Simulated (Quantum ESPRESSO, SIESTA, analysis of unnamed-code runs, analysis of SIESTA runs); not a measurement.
# H_i (bond centre, by As) in BAs (F-43m): levels and formation energies (SIESTA)

Question: at which Fermi levels does H_i (bond centre, by As) in BAs (F-43m) change its charge? Model: a cell of 54 host atoms with 1 H put in.

Calculated with SIESTA 5.4.2; SIESTA numerical-orbital DFT, PBEsol, DZP basis, PseudoDojo 0.4.1 potentials converted to PSML; charged supercells in a uniform background, point-charge correction with alignment at far sites.

**What experiment says.**

For BAs, zinc blende (CVT-grown opaque bulk crystals, 300 K), “Optical properties of cubic boron arsenide” (2019, arxiv:1911.04914) gives, by spectroscopic ellipsometry: band gap (direct gap from square of absorption coefficient, average of two …) about 4.12 eV [Extrapolated from square of absorption coefficient from ellipsometry; average of two …].

Most raw output is cut from this account.

## (1) Set-up

The cell holds 55 atoms: 27 B, 27 As and 1 H. Its edges and angles: a = 10.225 Å, b = 10.225 Å, c = 10.225 Å, α = 59.9°, β = 59.9°, γ = 59.9°. It derives from BAs (space group F-43m). Nearest the centre at fractional (0.375, 0.375, 0.542): H55 at 0.00 Å, As28 at 1.04 Å, B29 at 1.04 Å, As12 at 2.62 Å, As24 at 2.62 Å, B45 at 2.62 Å, B33 at 2.62 Å, B27 at 2.63 Å.

Structure file:

```xyz
55
Lattice="0.0066 7.2299 7.2299 7.2299 0.0066 7.2299 7.2299 7.2299 0.0066" Properties=species:S:1:pos:R:3 pbc="T T T"
B     0.0003    0.0003    0.0003
As    1.2053    1.2053    1.2053
B     2.4102    2.4102    0.0025
As    3.6153    3.6153    1.2075
B     4.8202    4.8202    0.0047
As    6.0253    6.0253    1.2098
B     2.4102    0.0025    2.4102
As    3.6153    1.2075    3.6153
B     4.8202    2.4124    2.4124
As    6.0253    3.6175    3.6175
B     7.2301    4.8224    2.4146
As    8.4352    6.0275    3.6197
B     4.8202    0.0047    4.8202
As    6.0253    1.2098    6.0253
B     7.2301    2.4146    4.8224
As    8.4352    3.6197    6.0275
B     9.6401    4.8246    4.8246
As   10.8452    6.0297    6.0297
B     0.0025    2.4102    2.4102
As    1.2075    3.6153    3.6153
B     2.4124    4.8202    2.4124
As    3.6175    6.0253    3.6175
B     4.8224    7.2301    2.4146
As    6.0275    8.4352    3.6197
B     2.4124    2.4124    4.8202
As    3.6175    3.6175    6.0253
B     4.8224    4.8224    4.8224
As    6.0275    6.0275    6.0275
B     7.2324    7.2324    4.8246
As    8.4374    8.4374    6.0297
B     4.8224    2.4146    7.2301
As    6.0275    3.6197    8.4352
B     7.2324    4.8246    7.2324
As    8.4374    6.0297    8.4374
B     9.6423    7.2346    7.2346
As   10.8474    8.4396    8.4396
B     0.0047    4.8202    4.8202
As    1.2098    6.0253    6.0253
B     2.4146    7.2301    4.8224
As    3.6197    8.4352    6.0275
B     4.8246    9.6401    4.8246
As    6.0297   10.8452    6.0297
B     2.4146    4.8224    7.2301
As    3.6197    6.0275    8.4352
B     4.8246    7.2324    7.2324
As    6.0297    8.4374    8.4374
B     7.2346    9.6423    7.2346
As    8.4396   10.8474    8.4396
B     4.8246    4.8246    9.6401
As    6.0297    6.0297   10.8452
B     7.2346    7.2346    9.6423
As    8.4396    8.4396   10.8474
B     9.6445    9.6445    9.6445
As   10.8496   10.8496   10.8496
H     6.6299    6.6299    5.4260
```

Known beforehand: the electronic dielectric constant, 10.03, and the static one, 10.13, from a response run on this crystal (DFPT, PBEsol, Quantum ESPRESSO) at that run's own cell.

The cell's shortest repeat is 10.2 Å.

The primitive cell was relaxed at this level beforehand, to 27.96 Å³.

The defect-free supercell was relaxed beforehand, from displaced atoms: they ended at most 0.01 Å from the sites they started about, so the symmetric structure holds.

## (2) Band edges

Levels are counted from the valence top, which comes from the unit cell, dense mesh; the energy of the host comes from the defect-free supercell at the defects' own k-points, so that the host's part of the sampling error cancels.

File host.fdf:

```
SystemName                      BAs
SystemLabel                     host
NumberOfSpecies                 2
NumberOfAtoms                   2
%block ChemicalSpeciesLabel
  1    5 B
  2   33 As
%endblock ChemicalSpeciesLabel
LatticeConstant                 1.0 Ang
%block LatticeVectors
     0.002214000     2.409960000     2.409960000
     2.409960000     0.002214000     2.409960000
     2.409960000     2.409960000     0.002214000
%endblock LatticeVectors
AtomicCoordinatesFormat         Fractional
%block AtomicCoordinatesAndAtomicSpecies
     0.000053296     0.000053296     0.000053296  1
     0.249958214     0.249958214     0.249958214  2
%endblock AtomicCoordinatesAndAtomicSpecies
%block kgrid.MonkhorstPack
   12   0   0  0.00
    0  12   0  0.00
    0   0  12  0.00
%endblock kgrid.MonkhorstPack
XC.Functional                   GGA
XC.Authors                      PBEsol
PAO.BasisSize                   DZP
PAO.EnergyShift                 0.005 Ry
Mesh.Cutoff                     300 Ry
OccupationFunction              FD
ElectronicTemperature           0.01 eV
MaxSCFIterations                150
SCF.MustConverge                true
SCF.Mixer.Method                Pulay
SCF.Mixer.Weight                0.2
SCF.Mixer.History               10
SCF.DM.Tolerance                1.0e-4
SCF.H.Tolerance                 1.0e-3 eV
WriteForces                     true
Charge.Mulliken                 end
```

Launch:

```bash
OMP_NUM_THREADS=1 siesta host.fdf > host.out
```

Run time: 29 s. Hardware: 1 MPI rank of Arm Neoverse V1, shared host; peak memory 0.19 GiB.

The gap at this level is 1.38 eV.

Test of the sampling: at one point at (¼, ¼, ¼) the host's energy lies 151 meV an atom above its value on the primitive cell's dense mesh, too far, so all defect runs take a 2×2×2 mesh.

## (3) Relaxing each charge state

Each state starts from the atoms near the defect displaced at random, so that no symmetry of the ideal site is imposed. An odd electron count needs spin polarisation, and the total moment is held fixed to keep the state apart from its neighbours in spin. Charge 0 is shown in full.

File defect.fdf:

```
SystemName                      B27As27H
SystemLabel                     defect
NumberOfSpecies                 3
NumberOfAtoms                   55
%block ChemicalSpeciesLabel
  1    5 B
  2   33 As
  3    1 H
%endblock ChemicalSpeciesLabel
LatticeConstant                 1.0 Ang
%block LatticeVectors
     0.006642000     7.229880000     7.229880000
     7.229880000     0.006642000     7.229880000
     7.229880000     7.229880000     0.006642000
%endblock LatticeVectors
AtomicCoordinatesFormat         Fractional
%block AtomicCoordinatesAndAtomicSpecies
     0.000017765     0.000017765     0.000017765  1
     0.083319404     0.083319404     0.083319404  2
     0.000017765     0.000017765     0.333351099  1
     0.083319404     0.083319404     0.416652738  2
     0.000017765     0.000017765     0.666684432  1
     0.080596948     0.082664803     0.747536483  2
     0.001001346     0.337282936     0.000666030  1
     0.083319404     0.416652738     0.083319404  2
     0.000017765     0.333351099     0.333351099  1
     0.087498724     0.411497274     0.418442948  2
    -0.005263175     0.332474362     0.670132738  1
     0.080628187     0.418477631     0.754715304  2
     0.000017765     0.666684432     0.000017765  1
     0.083319404     0.749986071     0.083319404  2
    -0.004070008     0.666207981     0.332435398  1
     0.083757064     0.755018768     0.411989980  2
    -0.000662771     0.663888301     0.664332205  1
     0.081471157     0.748087444     0.747751984  2
     0.336717552    -0.000342338     0.002503496  1
     0.416652738     0.083319404     0.083319404  2
     0.333351099     0.000017765     0.333351099  1
     0.411488806     0.082991292     0.421138970  2
     0.337708372     0.000903551     0.666736573  1
     0.414300840     0.082697175     0.755805825  2
     0.331476560     0.337236608    -0.004679324  1
     0.415399820     0.419822783     0.086505896  2
     0.331905952     0.336586882     0.328349952  1
     0.412974499     0.420691178     0.419470555  2
     0.329075683     0.338711452     0.666536407  1
     0.413246262     0.421910713     0.747196472  2
     0.333351099     0.666684432     0.000017765  1
     0.418112991     0.751437170     0.086297228  2
     0.333396790     0.663256124     0.331148549  1
     0.416023785     0.754207977     0.411448093  2
     0.328629244     0.670034912     0.664780326  1
     0.416652738     0.749986071     0.749986071  2
     0.666684432     0.000017765     0.000017765  1
     0.749986071     0.083319404     0.083319404  2
     0.664926202     0.005982782     0.330809534  1
     0.744367742     0.084894763     0.420361666  2
     0.664128792    -0.002592690     0.672525070  1
     0.744773599     0.082720356     0.751581396  2
     0.666684432     0.333351099     0.000017765  1
     0.751699967     0.421321794     0.078946386  2
     0.667173051     0.335840020     0.336159186  1
     0.744916570     0.415357736     0.419489025  2
     0.661471619     0.334562638     0.671058743  1
     0.749986071     0.416652738     0.749986071  2
     0.666684432     0.666684432     0.000017765  1
     0.749986071     0.749986071     0.083319404  2
     0.668261032     0.667596111     0.327553794  1
     0.749986071     0.749986071     0.416652738  2
     0.666684432     0.666684432     0.666684432  1
     0.749986071     0.749986071     0.749986071  2
     0.372048057     0.375896246     0.538441456  3
%endblock AtomicCoordinatesAndAtomicSpecies
%block kgrid.MonkhorstPack
    2   0   0  0.50
    0   2   0  0.50
    0   0   2  0.50
%endblock kgrid.MonkhorstPack
XC.Functional                   GGA
XC.Authors                      PBEsol
PAO.BasisSize                   DZP
PAO.EnergyShift                 0.005 Ry
Mesh.Cutoff                     300 Ry
Spin                            polarized
%block DM.InitSpin
    12   0.200
    24   0.200
    28   0.200
    29   0.200
    55   0.200
%endblock DM.InitSpin
Spin.Fix                        true
Spin.Total                      1.0
OccupationFunction              FD
ElectronicTemperature           0.01 eV
MaxSCFIterations                150
SCF.MustConverge                true
SCF.Mixer.Method                Pulay
SCF.Mixer.Weight                0.1
SCF.Mixer.History               10
SCF.DM.Tolerance                3.0e-4
SCF.H.Tolerance                 3.0e-3 eV
WriteForces                     true
Charge.Mulliken                 end
SaveRho                         true
SaveElectrostaticPotential      true
Charge.Hirshfeld                end
Charge.Voronoi                  end
MD.TypeOfRun                    Broyden
MD.Steps                        90
MD.MaxForceTol                  0.04 eV/Ang
MD.MaxDispl                     0.15 Ang
WriteCoorStep                   true
AtomCoorFormatOut               Fractional
```

Launch:

```bash
OMP_NUM_THREADS=1 siesta defect.fdf > defect.out
```

The job ended after 1.8 h (1 MPI rank; peak memory 1.3 GiB).

The steps and moves of this run count from the displaced start.

The steps of the relaxation:

| step | energy less that of the first step (eV) | largest force (eV/Å) |
| --- | --- | --- |
| 0 | 0.0000 | 41.5907 |
| 1 | 3.9376 | 76.4368 |
| 2 | -8.1029 | 5.3070 |
| 3 | -9.0116 | 3.9534 |
| 4 | -9.5693 | 2.4310 |
| 5 | -9.8386 | 1.3302 |
| 6 | -9.9250 | 1.0133 |
| 7 | -9.9516 | 0.7924 |
| 8 | -9.9678 | 0.4478 |
| 9 | -9.9771 | 0.0616 |
| 10 | -9.9795 | 0.1190 |
| 11 | -9.9800 | 0.0666 |
| 12 | -9.9819 | 0.0731 |
| 13 | -9.9825 | 0.0682 |
| 14 | -9.9829 | 0.0494 |

The atoms that moved most (Å):

| atom | dx | dy | dz | length |
| --- | --- | --- | --- | --- |
| As28 | -0.324 | -0.283 | 0.280 | 0.513 |
| B29 | 0.173 | 0.231 | -0.223 | 0.365 |
| H55 | 0.086 | 0.118 | -0.140 | 0.202 |
| B33 | 0.049 | -0.041 | 0.074 | 0.098 |
| B45 | -0.082 | -0.031 | 0.027 | 0.092 |
| As26 | -0.073 | -0.054 | -0.010 | 0.091 |
| As30 | 0.020 | 0.070 | -0.024 | 0.077 |
| As32 | -0.026 | -0.066 | 0.005 | 0.071 |

Neighbours of H55 at the end:

| atom | distance (Å) |
| --- | --- |
| B29 | 1.234 |
| As28 | 1.705 |
| As24 | 2.538 |
| As12 | 2.551 |
| As30 | 2.610 |
| B27 | 2.771 |
| B45 | 2.827 |
| B33 | 2.843 |

Among the bonds that opened: As28–B29 2.06 to 2.94 Å.

Energies on the run's own zero. States near gap, by row:

| spin | k | band | energy (eV) | filled by count |
| --- | --- | --- | --- | --- |
| up | 0 | 240 | -5.97 | 1 |
| up | 0 | 241 | -5.86 | 1 |
| up | 0 | 242 | -5.058 | 1 |
| up | 0 | 243 | -5.034 | 1 |
| up | 0 | 244 | -4.387 | 1 |
| up | 0 | 245 | -3.085 | 0 |
| up | 0 | 246 | -3.032 | 0 |
| up | 0 | 247 | -3.004 | 0 |
| up | 0 | 248 | -2.816 | 0 |
| up | 1 | 240 | -6.171 | 1 |
| up | 1 | 241 | -5.973 | 1 |
| up | 1 | 242 | -5.632 | 1 |
| up | 1 | 243 | -5.396 | 1 |
| up | 1 | 244 | -3.996 | 1 |
| up | 1 | 245 | -2.933 | 0 |
| up | 1 | 246 | -2.43 | 0 |
| up | 1 | 247 | -2.333 | 0 |
| up | 1 | 248 | -2.24 | 0 |
| down | 0 | 239 | -5.961 | 1 |
| down | 0 | 240 | -5.957 | 1 |
| down | 0 | 241 | -5.845 | 1 |
| down | 0 | 242 | -5.027 | 1 |
| down | 0 | 243 | -5.022 | 1 |
| down | 0 | 244 | -3.959 | 0 |
| down | 0 | 245 | -3.063 | 0 |
| down | 0 | 246 | -3.019 | 0 |
| down | 0 | 247 | -2.981 | 0 |
| down | 1 | 239 | -6.249 | 1 |
| down | 1 | 240 | -6.154 | 1 |
| down | 1 | 241 | -5.952 | 1 |
| down | 1 | 242 | -5.615 | 1 |
| down | 1 | 243 | -5.38 | 1 |
| down | 1 | 244 | -3.568 | 0 |
| down | 1 | 245 | -2.879 | 0 |
| down | 1 | 246 | -2.396 | 0 |
| down | 1 | 247 | -2.319 | 0 |

The states that were run, at 2×2×2 shifted by half a step, on 1 MPI rank of Arm Neoverse V1, shared host:

| charge | moment (μB) | outcome | structures computed | largest displacement of a host atom from its site (Å) | lowest empty less highest filled level (eV) | time |
| --- | --- | --- | --- | --- | --- | --- |
| −1 | 0 | converged | 16 | 0.66 | 0.41 | 65 min |
| +1 | 0 | converged | 22 | 0.40 | 0.52 | 84 min |
| 0 | 1 | converged | 15 | 0.49 | -0.22 | 1.8 h |

At charge 0 filled and empty levels, counted over both spins and all k-points, touch or overlap: the last carrier shares a level or a band, or the held moment keeps an electron of one spin above an empty level of the other.

Against the host's sites the lattice moves most at charge −1 (0.66 Å); the smallest move among the states is 0.40 Å.

## (4) Corrections and levels

A charged cell interacts with its images and the background. The point-charge term, screened by the static dielectric constant, takes that out, and the potential far from the defect is aligned with the host's. Chemical potentials: As (grey arsenic (A7)), B (alpha-rhombohedral (B12)) and H (H2 molecule), run alike.

By state, in eV; the first energy still holds the atoms taken out or put in:

| charge | moment (μB) | energy over the host, electrons at the valence top | point-charge term | potential shift at far sites | its spread | correction |
| --- | --- | --- | --- | --- | --- | --- |
| −1 | 0 | -12.012 | 0.226 | -0.013 | 0.021 | 0.238 |
| 0 | 1 | -13.083 | 0.000 | - | - | 0.000 |
| +1 | 0 | -13.730 | 0.226 | -0.036 | 0.012 | 0.190 |

Potentials at atomic sites for charge −1, some of the atoms; distances and the model charge refer to the site on which the defect was built:

| atom | distance from that site (Å) | potential less the host's (eV) | point-charge model (eV) |
| --- | --- | --- | --- |
| B29 | 1.343 | 0.538 | 0.615 |
| B45 | 2.682 | -0.173 | 0.108 |
| B41 | 3.547 | -0.084 | 0.000 |
| As16 | 3.558 | -0.053 | -0.001 |
| B39 | 4.285 | -0.067 | -0.052 |
| B19 | 4.301 | -0.111 | -0.043 |
| As32 | 4.333 | -0.017 | -0.044 |
| B31 | 4.931 | -0.014 | -0.068 |
| As54 | 5.478 | -0.103 | -0.070 |
| B37 | 5.486 | -0.103 | -0.090 |
| As52 | 5.982 | -0.116 | -0.082 |

Over the charge states the far sites scatter by a standard deviation of up to 0.02 eV about the model once its mean shift is taken off, which is the uncertainty of the alignment.

Limit set by the element alone; other compounds of these elements are not counted. Chemical potentials from the elements' reference states: As 0.00 eV, B -0.16 eV, H 0.00 eV. Formation energy by charge state (As-rich; gap 1.38 eV):

| charge | at valence top (eV) | at conduction bottom (eV) | correction included (eV) |
| --- | --- | --- | --- |
| +1 | 1.93 | 3.31 | 0.19 |
| 0 | 2.39 | 2.39 | 0.00 |
| −1 | 3.70 | 2.32 | 0.24 |

| Fermi level (eV) | lowest formation energy (eV) |
| --- | --- |
| 0.00 | 1.93 |
| 0.13 | 2.06 |
| 0.25 | 2.18 |
| 0.38 | 2.31 |
| 0.50 | 2.39 |
| 0.63 | 2.39 |
| 0.75 | 2.39 |
| 0.88 | 2.39 |
| 1.00 | 2.39 |
| 1.13 | 2.39 |
| 1.25 | 2.39 |
| 1.38 | 2.32 |

Limit set by the element alone; other compounds of these elements are not counted. Chemical potentials from the elements' reference states: B 0.00 eV, As -0.16 eV, H 0.00 eV. Formation energies (B-rich), with the Fermi level at the valence top and at the conduction bottom (gap 1.38 eV):

| charge | at valence top (eV) | at conduction bottom (eV) | correction included (eV) |
| --- | --- | --- | --- |
| +1 | 1.93 | 3.31 | 0.19 |
| 0 | 2.39 | 2.39 | 0.00 |
| −1 | 3.70 | 2.32 | 0.24 |

Fermi level (eV), lowest formation energy (eV) and a bar from the least value:
```
     0.00       1.93 
     0.13       2.06 ########
     0.25       2.18 ################
     0.38       2.31 #########################
     0.50       2.39 ##############################
     0.63       2.39 ##############################
     0.75       2.39 ##############################
     0.88       2.39 ##############################
     1.00       2.39 ##############################
     1.13       2.39 ##############################
     1.25       2.39 ##############################
     1.38       2.32 #########################
```

So at this level: (+1/0) at 0.46 eV (0.65 without the correction) and (0/−1) at 1.31 eV (1.07 without the correction), in a gap of 1.38 eV.

Charge transition levels, in eV, zero at the valence-band top of the host:

|  | conduction bottom | valence top |
| --- | --- | --- |
| H_i (bond centre, by As) | 1.38 | 0.00 |

|  | level | energy (eV) |
| --- | --- | --- |
| H_i (bond centre, by As) | (+1/0) | 0.46 |
| H_i (bond centre, by As) | (0/−1) | 1.31 |

## (5) Results

- gap of the host (SIESTA, PBEsol): 1.38 eV
- level (plus 1/0), SIESTA, PBEsol, DZP, 2×2×2: 0.46 eV above the valence top
- level (0/minus 1), SIESTA, PBEsol, DZP, 2×2×2: 1.31 eV above the valence top

**Reading.** At the level trusted most (SIESTA, PBEsol, DZP, 2×2×2) the charge changes at 0.46 eV (+1/0) and 1.31 eV (0/−1) above the valence top, in a gap of 1.38 eV. (0/−1) lies within 0.15 eV of a band edge, so whether the charge beyond is stable at all is within the error of the correction. Of the charges placed (−1, 0 and +1), the lowest changes at 0.46 eV (+1/0) and 1.31 eV (0/−1) above the valence top, in a gap of 1.38 eV. Only the charges −1, 0 and +1 were placed; others may be stable too. Keep in mind: PBEsol makes the gap too small and tends to spread out bound carriers.

Comparison with the measured values:

```
                  quantity  measured  PBEsol PseudoDojo, SIESTA
band gap (direct gap) (eV)      4.12            3.30 (-0.82 eV)
```

Measured values from arxiv:1911.04914 (2019).

Verdict: The band gap is off by -0.82 eV: a clear miss. Local and semilocal functionals usually give gaps below the measured ones. An optical gap can lie under the band gap by the exciton's binding. Zero-point and thermal motion shift the measured gap.

[Logs are printed without paths, hosts, clocks, repeated set-up lines and the standing remarks that a program may print on its own settings, such as how far it seeks lower states.]

[Hosts, paths, dates, database ids (printed as entryN), source tags and the programs' standing remarks are cut or masked in the printed files.]

[For some hosts the program warned that the k-mesh of the response run may be too coarse for force constants and the static dielectric constant; such warnings are not shown here.]

[Charge tables in the logs are Mulliken or Hirshfeld populations, whose sizes and signs can differ; where basis functions stand at a vacancy, SIESTA counts their charge against the missing atom's valence.]

[In relaxation paths of CP2K, step 0 can be the structure after the first move, since the trajectory file begins there, and the last row can be the final structure solved once more.]

[This study's Quantum ESPRESSO runs used version 7.5.]
